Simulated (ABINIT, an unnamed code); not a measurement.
# KF (Carobbiite): G0W0 with ABINIT, start to end, part 3 of 3

Aim: the G0W0 gap of KF (Carobbiite) on LDA, step by step.

ABINIT 10.8.3.22 (patched build); LDA and many-body steps on it, plane waves. Known limits of the many-body steps: not at the basis limit; coarse k mesh.

So far. Step 4 (Empty states on the mesh, 4×4×4 mesh, 38 bands): On this mesh the gap is 5.822 eV. Step 5 (Screening, 4×4×4 mesh, 34 bands, screening to 98 eV): Local fields lower ε∞ by 9 %. On a Γ-centred mesh this coarse the value itself is usually too large, while a short band sum pulls it down.

## 6. Self-energy, 4×4×4 mesh, 34 bands, screening to 98 eV

The self-energy is evaluated for the states that the input lists, and the levels follow from it, in one-shot runs by the linearised quasiparticle equation.

This step: G0W0 on LDA, plane waves, norm-conserving pseudopotentials.

File run.abi:

```
acell 3*1.0 Angstrom
rprim 
  0.000000000000 2.671850000000 2.671850000000
  2.671850000000 0.000000000000 2.671850000000
  2.671850000000 2.671850000000 0.000000000000
ntypat 2
znucl 19 9
natom 2
typat 1 2
xred 
  0.000000000000 0.000000000000 0.000000000000
  0.500000000000 0.500000000000 0.500000000000
pp_dirpath "pseudos"
pseudos "K.upf, F.upf"
ecut 36
ngkpt 4 4 4
nshiftk 1
shiftk 0 0 0
kptopt 1
chksymbreak 0
istwfk *1
occopt 1
irdwfk 1
optdriver 4
nband 34
gwcalctyp 0
ecutsigx 36
symsigma 1
nkptgw 1
kptgw 
  0.0000000000 0.0000000000 0.0000000000
bdgw 
  6 12
ecuteps 3.6
irdscr 1
ppmodel 1
indata_prefix "in"
outdata_prefix "out"
tmpdata_prefix "tmp"
```

On the command line:

```console
abinit run.abi > log
```

Numbers of over 12 decimals in the logs are rounded to 6 here.

The program printed:

```text
.Version 10.8.3.22 of ABINIT. v10.8.2 released Aug 2026.

 Symmetries : space group Fm -3 m (#225); Bravais cF (face-center cubic)
[... echo of the input left out ...]
== DATASET  1 ==================================================================
-   mpi_nproc: 1, omp_nthreads: -1 (-1 if OMP is not activated)

--- !DatasetInfo
iteration_state: {dtset: 1, }
dimensions: {natom: 2, nkpt: 8, mband: 34, nsppol: 1, nspinor: 1, nspden: 1, mpw: 2685, }
cutoff_energies: {ecut:  36.0, pawecutdg:  -1.0, }
electrons: {nelect:   1.60000000E+01, charge:   0.00000000E+00, occopt:   1.00000000E+00, tsmear:   1.00000000E-02, }

 SIGMA: Calculation of the GW corrections

 Based on a program developped by R.W. Godby, V. Olevano, G. Onida, and L. Reining.
 Incorporated in ABINIT by V. Olevano, G.-M. Rignanese, and M. Torrent.
.Using double precision arithmetic ; gwpc =  8

[... cell and pseudopotentials left out ...]
--------------------------------------------------------------------------------

 ==== K-mesh for the wavefunctions ====
 Number of points in the irreducible wedge :     8
[... list of points left out ...]
 Together with 48 symmetry operations and time-reversal symmetry
 yields    64 points in the full Brillouin Zone.

 ==== Q-mesh for screening function ====
 Number of points in the irreducible wedge :     8
[... list of points left out ...]
 Together with 48 symmetry operations and time-reversal symmetry
 yields    64 points in the full Brillouin Zone.

 vcoul_init : cutoff-mode = AUXILIARY_FUNCTION
 q-points for optical limit:   1
     1)      0.000010    0.000020    0.000030
 setmesh: FFT mesh size selected  =    40x   40x   40
          total number of points  =        64000

 Number of electrons calculated from density =   16.0000; Expected =   16.0000
 average of density, n =  0.062152
 r_s =    1.5661
 omega_plasma =   24.0483 [eV]

 === KS Band Gaps ===
  >>>> For spin  1
   Minimum direct gap =   5.8215 [eV], located at k-point      :   0.0000  0.0000  0.0000
   Fundamental gap    =   5.8215 [eV], Top of valence bands at :   0.0000  0.0000  0.0000
                                       Bottom of conduction at :   0.0000  0.0000  0.0000
 SIGMA fundamental parameters:
 PLASMON POLE MODEL  1
 number of plane-waves for SigmaX                 2685
 number of plane-waves for SigmaC and W             65
 number of plane-waves for wavefunctions          2685
 number of bands                                    34
 number of independent spin polarizations            1
 number of spinorial components                      1
 number of k-points in IBZ                           8
 number of q-points in IBZ                           8
 number of symmetry operations                      48
 number of k-points in BZ                           64
 number of q-points in BZ                           64
 number of frequencies for dSigma/dE                 9
 frequency step for dSigma/dE [eV]                0.25
 number of omega for Sigma on real axis              0
 max omega for Sigma on real axis  [eV]           0.00
 zcut for avoiding poles [eV]                     0.10

 EPSILON^-1 parameters (SCR file):
 dimension of the eps^-1 matrix on file             65
 dimension of the eps^-1 matrix used                65
 number of plane-waves for wavefunctions          2685
 number of bands                                    34
 number of q-points in IBZ                           8
 number of frequencies                               2
 number of real frequencies                          1
 number of imag frequencies                          1

 matrix elements of self-energy operator (all in [eV])

 Perturbative Calculation

--- !SelfEnergy_ee
iteration_state: {dtset: 1, }
kpoint     : [   0.000,    0.000,    0.000, ]
spin       : 1
KS_gap     :    5.821
QP_gap     :    9.960
Delta_QP_KS:    4.139
data: !SigmaeeData |
     Band     E0 <VxcDFT>   SigX SigC(E0)      Z dSigC/dE  Sig(E)    E-E0       E
        6  -0.305 -21.597 -29.368   4.952   0.811  -0.233 -23.884  -2.287  -2.592
        7  -0.305 -21.597 -29.368   4.952   0.811  -0.233 -23.884  -2.287  -2.592
        8  -0.305 -21.597 -29.368   4.952   0.811  -0.233 -23.884  -2.287  -2.592
        9   5.516  -8.806  -4.130  -2.614   0.898  -0.114  -6.954   1.852   7.368
       10  10.239 -11.047  -4.836  -2.598   0.891  -0.123  -7.830   3.217  13.455
       11  10.239 -11.047  -4.836  -2.598   0.891  -0.123  -7.830   3.217  13.455
       12  10.239 -11.047  -4.836  -2.598   0.891  -0.123  -7.830   3.217  13.455

== END DATASET(S) ==============================================================
================================================================================

 -outvars: echo values of variables after computation  --------
           etotal      0.0000000000E+00
            nband          34
             nkpt           8
          spgroup         225
 [... the other variables as echoed above ...]

 Calculation completed.
```

Numbers from this step:

* G0W0 gap on the points computed: 9.96 eV
* starting gap on the mesh: 5.822 eV
* k of the valence top: 0, 0, 0
* k of the conduction bottom: 0, 0, 0
* Z at the valence top: 0.811
* Z at the conduction bottom: 0.898
* least direct G0W0 gap on the computed points: 9.96 eV

The gap on the mesh goes from 5.82 eV to 9.96 eV, a correction of +4.14 eV.

Limits: finite bands, cutoff and mesh; coarse k mesh. v1 is the top filled band, c1 the lowest empty one. The levels before and after the correction (eV, zero at the valence-band top of each column):

|  | conduction bottom | valence top |
| --- | --- | --- |
| Kohn-Sham | 5.82 | 0.00 |
| G0W0 | 9.96 | 0.00 |

|  | level | energy (eV) |
| --- | --- | --- |
| Kohn-Sham | Γ v3-v1 | 0.000 |
| Kohn-Sham | Γ c1 | 5.822 |
| Kohn-Sham | Γ c2-c4 | 10.544 |
| G0W0 | Γ v3-v1 | 0.000 |
| G0W0 | Γ c1 | 9.960 |
| G0W0 | Γ c2-c4 | 16.047 |

## 8. Summary of results

```yaml
lda_gap: 5.82 eV, direct
g0w0_gap_on_the_mesh: 9.96 eV
gw_settings: 4×4×4 mesh, 34 bands, screening to 98 eV, Godby-Needs plasmon pole
known_limits: not at the basis limit; coarse k mesh
```

What this shows: G0W0 moves the gap on the mesh from 5.82 eV to 9.96 eV (+4.14 eV), with Z of 0.81 and 0.90 at the edges. Local fields lower the RPA ε∞ on this mesh from 2.14 to 1.95; a Γ-centred mesh this coarse tends to raise both, most where the direct gap is narrow, while a short band sum lowers them. Only 1 of the mesh's irreducible points was corrected, so a valley elsewhere could overtake. The dearest step here is «bands along the symmetry lines». Bands and cutoff are finite, so the gap is not at the basis limit. The miss can reach some tenths of an eV and take either sign; the mesh is an error of its own. In the G0W0 run levels were corrected at 1 k point alone, so a gap called «on the mesh» is the least over those, and an edge elsewhere would be missed. The 4×4×4 mesh is coarse for this cell, which bears on the long-range parts of exchange and screening.

[Paths, hosts, dates, memory and timing lines, banners, echoed tables and standing remarks are left out of the program output.]

[Logs are printed without paths, hosts, clocks, repeated set-up lines and the standing remarks that a program may print on its own settings, such as how far it seeks lower states.]

[Runs of the session that timed out or met a known fault of the program may be left out.]

[Hosts, paths, dates, database ids (printed as entryN), source tags and the programs' standing remarks are cut or masked in the printed files.]

[G0W0 gaps are taken among the corrected bands and points alone; a level outside them can change the order at an edge.]

[Where the unnamed code stands beside ABINIT at settings called matched, ABINIT's density can come from a denser mesh and the files from another edition; pairs whose starting gaps differed by over 0.03 eV were left out, so agreement reads better than it is.]
